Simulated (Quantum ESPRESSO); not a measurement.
# MnRh: the choice of functional

Two starts of MnRh are run at each rung of the functional.

Calculated with Quantum ESPRESSO 7.5; LDA; plane waves with GBRV 1.5 LDA potentials, no spin-orbit coupling (settings of the first rung).

### 1. The starting structure

It takes space group P4/mmm (No. 123, tetragonal). Conventional cell: a = 2.779 Å, b = 2.779 Å, c = 3.560 Å, α = 90.00°, β = 90.00°, γ = 90.00°. Nearest to Mn lie 8 Rh at 2.65 Å and 4 Mn at 2.78 Å. Nearest to Rh lie 8 Mn at 2.65 Å and 4 Rh at 2.78 Å. Farther neighbours are not listed.

Structure file:

```cif
data_structure
_symmetry_space_group_name_H-M 'P4/mmm'
_symmetry_Int_Tables_number 123
_cell_length_a 2.7789
_cell_length_b 2.7789
_cell_length_c 3.5600
_cell_angle_alpha 90.000
_cell_angle_beta 90.000
_cell_angle_gamma 90.000
_cell_volume 27.49
loop_
_atom_site_label
_atom_site_type_symbol
_atom_site_symmetry_multiplicity
_atom_site_Wyckoff_symbol
_atom_site_fract_x
_atom_site_fract_y
_atom_site_fract_z
_atom_site_occupancy
Mn1 Mn 1 a 0.00000 0.00000 0.00000 1
Rh1 Rh 1 d 0.50000 0.50000 0.50000 1
```

The cell comes from the Crystallography Open Database.

### 2. Rung 1, start ferro +

The input, pw.in:

```
&CONTROL
  calculation = 'scf'
  prefix = 'pwscf'
  outdir = './tmp'
  pseudo_dir = './pseudo'
  disk_io = 'nowf'
  tprnfor = .true.
  tstress = .true.
/
&SYSTEM
  ibrav = 0
  nat = 2
  ntyp = 2
  ecutwfc = 40
  ecutrho = 280
  nbnd = 24
  occupations = 'smearing'
  smearing = 'fd'
  degauss = 0.00999582
  nspin = 2
  starting_magnetization(1) = 0.2333
  starting_magnetization(2) = 0
/
&ELECTRONS
  conv_thr = 4d-09
  electron_maxstep = 150
  mixing_beta = 0.3
/
ATOMIC_SPECIES
Mn     54.9380 mn_lda_v1.5.uspp.F.UPF
Rh    102.9055 rh_lda_v1.4.uspp.F.UPF
CELL_PARAMETERS angstrom
   2.7789296501    0.0000000000    0.0000000000
   0.0000000000    2.7789296501    0.0000000000
   0.0000000000    0.0000000000    3.5600000000
ATOMIC_POSITIONS crystal
Mn      0.0000000000    0.0000000000    0.0000000000
Rh      0.5000000000    0.5000000000    0.5000000000
K_POINTS automatic
10 10 10 0 0 0
```

Run with:

```sh
$ OMP_NUM_THREADS=1 mpirun -n 2 pw.x -nk 2 -in pw.in > pw.out
```

The program printed:

```text
Program PWSCF v.7.5 starts

     Message from routine setup:
     using ibrav=0 with symmetry is DISCOURAGED, use correct ibrav instead

     K-points division:     npool     =       2
     Subspace diagonalization in iterative solution of the eigenvalue problem:

     bravais-lattice index     =            0
     lattice parameter (alat)  =       5.2514  a.u.
     unit-cell volume          =     185.5247 (a.u.)^3
     number of atoms/cell      =            2
     number of atomic types    =            2
     number of electrons       =        30.00
     number of Kohn-Sham states=           24
     kinetic-energy cutoff     =      40.0000  Ry
     charge density cutoff     =     280.0000  Ry
     scf convergence threshold =      4.0E-09
     mixing beta               =       0.3000
     number of iterations used =            8  plain     mixing
     Exchange-correlation=  SLA  PZ   NOGX NOGC
                           (   1   1   0   0   0   0   0)

     celldm(1)=   5.251416  celldm(2)=   0.000000  celldm(3)=   0.000000
     celldm(4)=   0.000000  celldm(5)=   0.000000  celldm(6)=   0.000000

     crystal axes: (cart. coord. in units of alat)
               a(1) = (   1.000000   0.000000   0.000000 )
               a(2) = (   0.000000   1.000000   0.000000 )
               a(3) = (   0.000000   0.000000   1.281069 )

     reciprocal axes: (cart. coord. in units 2 pi/alat)
               b(1) = (  1.000000  0.000000  0.000000 )
               b(2) = (  0.000000  1.000000  0.000000 )
               b(3) = (  0.000000  0.000000  0.780598 )

     PseudoPot. # 1 for Mn read from file:
     mn_lda_v1.5.uspp.F.UPF
     Pseudo is Ultrasoft + core correction, Zval = 15.0

     PseudoPot. # 2 for Rh read from file:
     rh_lda_v1.4.uspp.F.UPF
     Pseudo is Ultrasoft + core correction, Zval = 15.0

     atomic species   valence    mass     pseudopotential
     Mn               15.00    54.93800     Mn( 1.00)
     Rh               15.00   102.90550     Rh( 1.00)

     Starting magnetic structure
     atomic species   magnetization
     Mn              0.233
     Rh              0.000

     16 Sym. Ops., with inversion, found

   Cartesian axes

     site n.     atom                  positions (alat units)
         1        Mn     tau(   1) = (   0.0000000   0.0000000   0.0000000  )
         2        Rh     tau(   2) = (   0.5000000   0.5000000   0.6405344  )

     number of k points=   126  Fermi-Dirac smearing, width (Ry)=  0.0100

     Number of k-points >= 100: set verbosity='high' to print them.

     Dense  grid:    14667 G-vectors     FFT dimensions: (  27,  27,  36)

     Smooth grid:     6327 G-vectors     FFT dimensions: (  24,  24,  27)

     Check: negative core charge=   -0.000032
     Generating pointlists ...
     new r_m :   0.3936 (alat units)  2.0668 (a.u.) for type    1
     new r_m :   0.3936 (alat units)  2.0668 (a.u.) for type    2

     Initial potential from superposition of free atoms

     starting charge      28.9999, renormalised to      30.0000

     negative rho (up, down):  2.618E-02 2.627E-02
     Starting wfcs are   25 randomized atomic wfcs

     Self-consistent Calculation

     iteration #  1     ecut=    40.00 Ry     beta= 0.30
     Davidson diagonalization with overlap
     ethr =  1.00E-02,  avg # of iterations =  4.3

     negative rho (up, down):  2.664E-02 2.679E-02

     total energy              =    -382.09503458 Ry
     estimated scf accuracy    <       2.23462734 Ry

     total magnetization       =     2.11 Bohr mag/cell
     absolute magnetization    =     2.23 Bohr mag/cell

     iteration #  2     ecut=    40.00 Ry     beta= 0.30
     Davidson diagonalization with overlap
     ethr =  7.45E-03,  avg # of iterations =  2.0

     negative rho (up, down):  2.712E-02 2.730E-02

     total energy              =    -381.76538163 Ry
     estimated scf accuracy    <       6.10206240 Ry

     total magnetization       =     1.46 Bohr mag/cell
     absolute magnetization    =     1.65 Bohr mag/cell

     [... further iterations left out ...]

     iteration # 14     ecut=    40.00 Ry     beta= 0.30
     Davidson diagonalization with overlap
     ethr =  4.14E-10,  avg # of iterations =  2.0

     negative rho (up, down):  2.671E-02 2.726E-02

     total energy              =    -382.52298082 Ry
     estimated scf accuracy    <          8.9E-09 Ry

     total magnetization       =     3.05 Bohr mag/cell
     absolute magnetization    =     3.15 Bohr mag/cell

     iteration # 15     ecut=    40.00 Ry     beta= 0.30
     Davidson diagonalization with overlap
     ethr =  2.96E-11,  avg # of iterations =  1.7

     negative rho (up, down):  2.671E-02 2.726E-02

     Magnetic moment per site  (integrated on atomic sphere of radius R)
     atom   1 (R=0.394)  charge= 13.5645  magn=  2.9076
     atom   2 (R=0.394)  charge= 13.0907  magn=  0.0630

     End of self-consistent calculation

     Number of k-points >= 100: set verbosity='high' to print the bands.

     the Fermi energy is    18.0009 ev

!    total energy              =    -382.52298082 Ry
     estimated scf accuracy    <          2.0E-09 Ry
     smearing contrib. (-TS)   =      -0.01320018 Ry
     internal energy E=F+TS    =    -382.50978064 Ry

     The total energy is F=E-TS. E is the sum of the following terms:
     one-electron contribution =    -119.41317796 Ry
     hartree contribution      =      80.01482148 Ry
     xc contribution           =     -56.01354456 Ry
     ewald contribution        =    -287.09787960 Ry

     total magnetization       =     3.05 Bohr mag/cell
     absolute magnetization    =     3.15 Bohr mag/cell

     convergence has been achieved in  15 iterations

     negative rho (up, down):  2.671E-02 2.726E-02

     Forces acting on atoms (cartesian axes, Ry/au):

     atom    1 type  1   force =     0.00000000    0.00000000    0.00000000
     atom    2 type  2   force =     0.00000000    0.00000000    0.00000000

     Total force =     0.000000     Total SCF correction =     0.000000

     Computing stress (Cartesian axis) and pressure

     negative rho (up, down):  2.671E-02 2.726E-02
          total   stress  (Ry/bohr**3)                   (kbar)     P=     -181.26
  -0.00116066   0.00000000   0.00000000         -170.74        0.00        0.00
   0.00000000  -0.00116066   0.00000000            0.00     -170.74        0.00
   0.00000000   0.00000000  -0.00137526            0.00        0.00     -202.31

=------------------------------------------------------------------------------=
   JOB DONE.
=------------------------------------------------------------------------------=
```

The job ended after 54 s (2 MPI ranks of Arm Neoverse V1, shared host; peak memory 0.25 GiB; 1.8 min of CPU time).

Spin moment in the atom's sphere by atom:

```
atom  spin moment in the atom's sphere (μB)
 Mn1                                   2.91
 Rh2                                   0.06
```

Numbers from this step:

| Item | Value |
| --- | --- |
| magnetization | 3.054 μB |
| final state | ferromagnetic |

### 3. Rung 1, start antiferro q=(1/2,1/2,1/2) +-

The wavevector q is in fractions of the reciprocal vectors of the crystal's primitive cell, as the cells of these inputs are built from it; moments change sign between cells as cos(2π q·R).

The input, pw.in:

```
&CONTROL
  calculation = 'scf'
  prefix = 'pwscf'
  outdir = './tmp'
  pseudo_dir = './pseudo'
  disk_io = 'nowf'
  tprnfor = .true.
  tstress = .true.
/
&SYSTEM
  ibrav = 0
  nat = 4
  ntyp = 3
  ecutwfc = 40
  ecutrho = 280
  nbnd = 39
  occupations = 'smearing'
  smearing = 'fd'
  degauss = 0.00999582
  nspin = 2
  starting_magnetization(1) = 0.2333
  starting_magnetization(2) = -0.2333
  starting_magnetization(3) = 0
/
&ELECTRONS
  conv_thr = 8d-09
  electron_maxstep = 150
  mixing_beta = 0.3
/
ATOMIC_SPECIES
Mn1    54.9380 mn_lda_v1.5.uspp.F.UPF
Mn2    54.9380 mn_lda_v1.5.uspp.F.UPF
Rh    102.9055 rh_lda_v1.4.uspp.F.UPF
CELL_PARAMETERS angstrom
   5.5578593002    0.0000000000    0.0000000000
   2.7789296501    2.7789296501    0.0000000000
   2.7789296501    0.0000000000    3.5600000000
ATOMIC_POSITIONS crystal
Mn1     0.0000000000    0.0000000000    0.0000000000
Mn2     0.5000000000    0.0000000000    0.0000000000
Rh      0.7500000000    0.5000000000    0.5000000000
Rh      0.2500000000    0.5000000000    0.5000000000
K_POINTS automatic
5 10 10 0 0 0
```

The program printed:

```text
     [... lines left out ...]
Program PWSCF v.7.5 starts
     [... lines left out ...]
     number of atoms/cell      =            4
     [... lines left out ...]
     number of electrons       =        60.00
     number of Kohn-Sham states=           39
     kinetic-energy cutoff     =      40.0000  Ry
     charge density cutoff     =     280.0000  Ry
     scf convergence threshold =      8.0E-09
     [... lines left out ...]
     16 Sym. Ops., with inversion, found
     [... lines left out ...]
     number of k points=    63  Fermi-Dirac smearing, width (Ry)=  0.0100
     [... lines left out ...]
     iteration # 17     ecut=    40.00 Ry     beta= 0.30
     [... lines left out ...]
     Magnetic moment per site  (integrated on atomic sphere of radius R)
     atom   1 (R=0.197)  charge= 13.5653  magn=  2.8797
     atom   2 (R=0.197)  charge= 13.5653  magn= -2.8798
     atom   3 (R=0.197)  charge= 13.0937  magn= -0.0000
     atom   4 (R=0.197)  charge= 13.0937  magn= -0.0000
     [... lines left out ...]
     the Fermi energy is    17.9285 ev
!    total energy              =    -765.07261745 Ry
     estimated scf accuracy    <          9.8E-10 Ry
     smearing contrib. (-TS)   =      -0.02306732 Ry
     [... lines left out ...]
     total magnetization       =    -0.00 Bohr mag/cell
     absolute magnetization    =     6.09 Bohr mag/cell
     convergence has been achieved in  17 iterations
     [... lines left out ...]
     Total force =     0.000000     Total SCF correction =     0.000000
     [... lines left out ...]
          total   stress  (Ry/bohr**3)                   (kbar)     P=     -203.78
     [... lines left out ...]
```

Run time: 2.6 min. Hardware: 2 MPI ranks; peak memory 0.35 GiB.

Spin moment in the atom's sphere by atom:

```
atom  spin moment in the atom's sphere (μB)
 Mn1                                   2.88
 Mn2                                  -2.88
 Rh3                                   0.00
 Rh4                                   0.00
```

This step gave:

| Quantity | Value |
| --- | --- |
| magnetization | 0 μB |
| final state | antiferromagnetic |

### 4. Rung 2, start ferro +

The input, pw.in:

```
&CONTROL
  calculation = 'scf'
  prefix = 'pwscf'
  outdir = './tmp'
  pseudo_dir = './pseudo'
  disk_io = 'nowf'
  tprnfor = .true.
  tstress = .true.
/
&SYSTEM
  ibrav = 0
  nat = 2
  ntyp = 2
  ecutwfc = 40
  ecutrho = 280
  nbnd = 24
  occupations = 'smearing'
  smearing = 'fd'
  degauss = 0.00999582
  nspin = 2
  starting_magnetization(1) = 0.2333
  starting_magnetization(2) = 0
/
&ELECTRONS
  conv_thr = 4d-09
  electron_maxstep = 150
  mixing_beta = 0.3
/
ATOMIC_SPECIES
Mn     54.9380 mn_pbesol_v1.5.uspp.F.UPF
Rh    102.9055 rh_pbesol_v1.4.uspp.F.UPF
CELL_PARAMETERS angstrom
   2.7789296501    0.0000000000    0.0000000000
   0.0000000000    2.7789296501    0.0000000000
   0.0000000000    0.0000000000    3.5600000000
ATOMIC_POSITIONS crystal
Mn      0.0000000000    0.0000000000    0.0000000000
Rh      0.5000000000    0.5000000000    0.5000000000
K_POINTS automatic
10 10 10 0 0 0
```

The program printed:

```text
     [... lines left out ...]
Program PWSCF v.7.5 starts
     [... lines left out ...]
     number of atoms/cell      =            2
     [... lines left out ...]
     number of electrons       =        30.00
     number of Kohn-Sham states=           24
     kinetic-energy cutoff     =      40.0000  Ry
     charge density cutoff     =     280.0000  Ry
     scf convergence threshold =      4.0E-09
     [... lines left out ...]
     16 Sym. Ops., with inversion, found
     [... lines left out ...]
     number of k points=   126  Fermi-Dirac smearing, width (Ry)=  0.0100
     [... lines left out ...]
     iteration # 15     ecut=    40.00 Ry     beta= 0.30
     [... lines left out ...]
     Magnetic moment per site  (integrated on atomic sphere of radius R)
     atom   1 (R=0.394)  charge= 13.5410  magn=  3.1990
     atom   2 (R=0.394)  charge= 13.1021  magn=  0.0778
     [... lines left out ...]
     the Fermi energy is    18.2437 ev
!    total energy              =    -382.24408711 Ry
     estimated scf accuracy    <          1.2E-09 Ry
     smearing contrib. (-TS)   =      -0.01147438 Ry
     [... lines left out ...]
     total magnetization       =     3.36 Bohr mag/cell
     absolute magnetization    =     3.49 Bohr mag/cell
     convergence has been achieved in  15 iterations
     [... lines left out ...]
     Total force =     0.000000     Total SCF correction =     0.000000
     [... lines left out ...]
          total   stress  (Ry/bohr**3)                   (kbar)     P=      -88.32
     [... lines left out ...]
```

Run time: 53 s. Hardware: 2 MPI ranks; peak memory 0.25 GiB; 1.8 min of CPU time.

Numbers from this step:

```yaml
magnetization: 3.361 μB
final_state: ferromagnetic
largest_moment: 3.199 μB
```

### 5. Rung 2, start antiferro q=(1/2,1/2,1/2) +-

The input, pw.in:

```
&CONTROL
  calculation = 'scf'
  prefix = 'pwscf'
  outdir = './tmp'
  pseudo_dir = './pseudo'
  disk_io = 'nowf'
  tprnfor = .true.
  tstress = .true.
/
&SYSTEM
  ibrav = 0
  nat = 4
  ntyp = 3
  ecutwfc = 40
  ecutrho = 280
  nbnd = 39
  occupations = 'smearing'
  smearing = 'fd'
  degauss = 0.00999582
  nspin = 2
  starting_magnetization(1) = 0.2333
  starting_magnetization(2) = -0.2333
  starting_magnetization(3) = 0
/
&ELECTRONS
  conv_thr = 8d-09
  electron_maxstep = 150
  mixing_beta = 0.3
/
ATOMIC_SPECIES
Mn1    54.9380 mn_pbesol_v1.5.uspp.F.UPF
Mn2    54.9380 mn_pbesol_v1.5.uspp.F.UPF
Rh    102.9055 rh_pbesol_v1.4.uspp.F.UPF
CELL_PARAMETERS angstrom
   5.5578593002    0.0000000000    0.0000000000
   2.7789296501    2.7789296501    0.0000000000
   2.7789296501    0.0000000000    3.5600000000
ATOMIC_POSITIONS crystal
Mn1     0.0000000000    0.0000000000    0.0000000000
Mn2     0.5000000000    0.0000000000    0.0000000000
Rh      0.7500000000    0.5000000000    0.5000000000
Rh      0.2500000000    0.5000000000    0.5000000000
K_POINTS automatic
5 10 10 0 0 0
```

The program printed:

```text
     [... lines left out ...]
Program PWSCF v.7.5 starts
     [... lines left out ...]
     number of atoms/cell      =            4
     [... lines left out ...]
     number of electrons       =        60.00
     number of Kohn-Sham states=           39
     kinetic-energy cutoff     =      40.0000  Ry
     charge density cutoff     =     280.0000  Ry
     scf convergence threshold =      8.0E-09
     [... lines left out ...]
     16 Sym. Ops., with inversion, found
     [... lines left out ...]
     number of k points=    63  Fermi-Dirac smearing, width (Ry)=  0.0100
     [... lines left out ...]
     iteration # 16     ecut=    40.00 Ry     beta= 0.30
     [... lines left out ...]
     Magnetic moment per site  (integrated on atomic sphere of radius R)
     atom   1 (R=0.197)  charge= 13.5441  magn=  3.1180
     atom   2 (R=0.197)  charge= 13.5440  magn= -3.1180
     atom   3 (R=0.197)  charge= 13.1044  magn=  0.0000
     atom   4 (R=0.197)  charge= 13.1044  magn=  0.0000
     [... lines left out ...]
     the Fermi energy is    18.1517 ev
!    total energy              =    -764.51379064 Ry
     estimated scf accuracy    <          2.0E-09 Ry
     smearing contrib. (-TS)   =      -0.02270599 Ry
     [... lines left out ...]
     total magnetization       =     0.00 Bohr mag/cell
     absolute magnetization    =     6.61 Bohr mag/cell
     convergence has been achieved in  16 iterations
     [... lines left out ...]
     Total force =     0.000000     Total SCF correction =     0.000000
     [... lines left out ...]
          total   stress  (Ry/bohr**3)                   (kbar)     P=     -118.19
     [... lines left out ...]
```

It took 2.4 min on 2 MPI ranks; peak memory 0.39 GiB; 4.9 min of CPU time.

Numbers from this step:

```
magnetization  : 0 μB
final state    : antiferromagnetic
largest moment : 3.118 μB
```

### 6. Rung 3, start ferro +

The input, pw.in:

```
&CONTROL
  calculation = 'scf'
  prefix = 'pwscf'
  outdir = './tmp'
  pseudo_dir = './pseudo'
  disk_io = 'nowf'
  tprnfor = .true.
  tstress = .true.
/
&SYSTEM
  ibrav = 0
  nat = 2
  ntyp = 2
  ecutwfc = 40
  ecutrho = 280
  nbnd = 24
  occupations = 'smearing'
  smearing = 'fd'
  degauss = 0.00999582
  nspin = 2
  starting_magnetization(1) = 0.2333
  starting_magnetization(2) = 0
/
&ELECTRONS
  conv_thr = 4d-09
  electron_maxstep = 150
  mixing_beta = 0.3
/
ATOMIC_SPECIES
Mn     54.9380 mn_pbe_v1.5.uspp.F.UPF
Rh    102.9055 rh_pbe_v1.4.uspp.F.UPF
CELL_PARAMETERS angstrom
   2.7789296501    0.0000000000    0.0000000000
   0.0000000000    2.7789296501    0.0000000000
   0.0000000000    0.0000000000    3.5600000000
ATOMIC_POSITIONS crystal
Mn      0.0000000000    0.0000000000    0.0000000000
Rh      0.5000000000    0.5000000000    0.5000000000
K_POINTS automatic
10 10 10 0 0 0
```

The program printed:

```text
     [... lines left out ...]
Program PWSCF v.7.5 starts
     [... lines left out ...]
     number of atoms/cell      =            2
     [... lines left out ...]
     number of electrons       =        30.00
     number of Kohn-Sham states=           24
     kinetic-energy cutoff     =      40.0000  Ry
     charge density cutoff     =     280.0000  Ry
     scf convergence threshold =      4.0E-09
     [... lines left out ...]
     16 Sym. Ops., with inversion, found
     [... lines left out ...]
     number of k points=   126  Fermi-Dirac smearing, width (Ry)=  0.0100
     [... lines left out ...]
     iteration # 15     ecut=    40.00 Ry     beta= 0.30
     [... lines left out ...]
     Magnetic moment per site  (integrated on atomic sphere of radius R)
     atom   1 (R=0.394)  charge= 13.5424  magn=  3.2402
     atom   2 (R=0.394)  charge= 13.1173  magn=  0.0883
     [... lines left out ...]
     the Fermi energy is    18.4060 ev
!    total energy              =    -382.42687628 Ry
     estimated scf accuracy    <          1.1E-09 Ry
     smearing contrib. (-TS)   =      -0.01123612 Ry
     [... lines left out ...]
     total magnetization       =     3.40 Bohr mag/cell
     absolute magnetization    =     3.55 Bohr mag/cell
     convergence has been achieved in  15 iterations
     [... lines left out ...]
     Total force =     0.000000     Total SCF correction =     0.000000
     [... lines left out ...]
          total   stress  (Ry/bohr**3)                   (kbar)     P=        0.65
     [... lines left out ...]
```

It took 55 s on 2 MPI ranks; peak memory 0.25 GiB.

This step gave:

- magnetization: 3.402 μB
- final state: ferromagnetic
- largest moment: 3.240 μB

(Part 1 of 3 ends here.)

[Logs and program files are shortened in this print: banners, set-up blocks, solver, clock and traceback lines can be left out without a mark of their own.]

[Logs are printed without paths, hosts, clocks, repeated set-up lines and the standing remarks that a program may print on its own settings, such as how far it seeks lower states.]

[Hosts, paths, dates, database ids (printed as entryN), source tags and the programs' standing remarks are cut or masked in the printed files.]

[Where a cell is said to come from a database of computed structures, the database is the Materials Project.]
